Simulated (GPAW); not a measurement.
**BaTiO3: optical spectrum from first principles**

The structure is tetragonal, space group P4mm (No. 99). Conventional cell: a = 4.000 Å, b = 4.000 Å, c = 4.018 Å, α = 90.00°, β = 90.00°, γ = 90.00°. Nearest to Ba lie 12 O at 2.79 to 2.88 Å. Nearest to Ti lie 6 O at 1.89 to 2.13 Å. Nearest to O lie 2 Ti at 2.00 Å and 4 Ba at 2.79 to 2.88 Å. Nearest to O lie 2 Ti at 1.89 to 2.13 Å and 4 Ba at 2.83 Å. Farther neighbours and most contacts between anions are not listed.

* method: DFT, LDA, plane-wave PAW (GPAW data sets), scalar-relativistic, RPA, optical limit (and 2 further levels or steps)
* program: GPAW 26.7.0
* settings of one run: response mesh 8×8×8, line width 0.1 eV, local field cutoff 80 eV, cutoff 500 eV, RPA kernel
* cost: 3 runs, 2.3 min in all on 1 thread of Intel Xeon 6975P-C (Granite Rapids), shared host (the runs of this entry)
* notes: The database entry behind the starting cell differs from later determinations by our own check (c/a about 0.6 % short). In this version of GPAW the matrix elements of the optical limit are incomplete, which can lower ε − 1 by up to a tenth where first-row anions or d states rule, and shift it by more in d metals. Excitons and phonon-assisted transitions are missing; LDA gaps are as a rule too small, which pulls the onset down and ε∞ up. Distinct maxima of Im ε, read by a parabola through the highest points, lie at 3.46 eV (5.7), 4.04 eV (8.1), 7.28 eV (5.1) and 9.02 eV (4.9) for E ∥ x. Spin-orbit coupling is left out although heavy atoms are present.
* electronic dielectric constant ε∞, mean over x, y and z (by symmetry where fewer were run) (RPA): 5.95
* main peak of Im epsilon, first axis: 4.04 eV

At this level (LDA, RPA) BaTiO3 has a mean ε∞ = 5.95 and n = 2.50 at 1550 nm (E ∥ x), and Im ε peaks at 4.0 eV (E ∥ x). On the mesh the gap is 1.72 eV and the least direct gap 2.00 eV, so on this mesh the band edges lie at different points.

[Hosts, paths, dates, database ids (printed as entryN), source tags and the programs' standing remarks are cut or masked in the printed files.]
